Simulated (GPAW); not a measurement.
# Calculated records

```python
from gpaw.response.df import DielectricFunction

df = DielectricFunction('full.gpw', frequencies={'type': 'nonlinear', 'domega0': 0.03, 'omega2': 8},
                        ecut=50,
                        eta=0.12,
                        nbands=31,
                        txt='df.txt')
for direction in ['x', 'z']:
    df.get_dielectric_function(xc='RPA', direction=direction, filename=f'df_{direction}.csv')
# title: Dielectric function and optical constants of GaAs
# method: DFT, PBE, plane-wave PAW (GPAW data sets), scalar-relativistic, RPA, optical limit
# program: GPAW 26.7.0
# settings: response mesh 11×11×11, line width 0.12 eV, local field cutoff 50 eV, cutoff 550 eV, RPA kernel
# cost: 1 run, 5.6 s in all on 1 thread of Arm Neoverse V2, shared host (the runs of this entry)
# notes: Excitons and phonon-assisted transitions are missing; PBE gaps are as a rule too small, which pulls the onset down and ε∞ up. Distinct maxima of Im ε, read by a parabola through the highest points, lie at 2.17 eV (19), 3.12 eV (12), 4.18 eV (27) and 5.02 eV (18).
# electronic dielectric constant ε∞, mean over x, y and z (by symmetry where fewer were run) (RPA): 16.3
# main peak of Im epsilon, first axis: 4.18 eV
```

[Machine, clock and banner lines and Python warnings are left out of the logs.]

[Logs are printed without paths, hosts, clocks, repeated set-up lines and the standing remarks that a program may print on its own settings, such as how far it seeks lower states.]

[Hosts, paths, dates, database ids (printed as entryN), source tags and the programs' standing remarks are cut or masked in the printed files.]
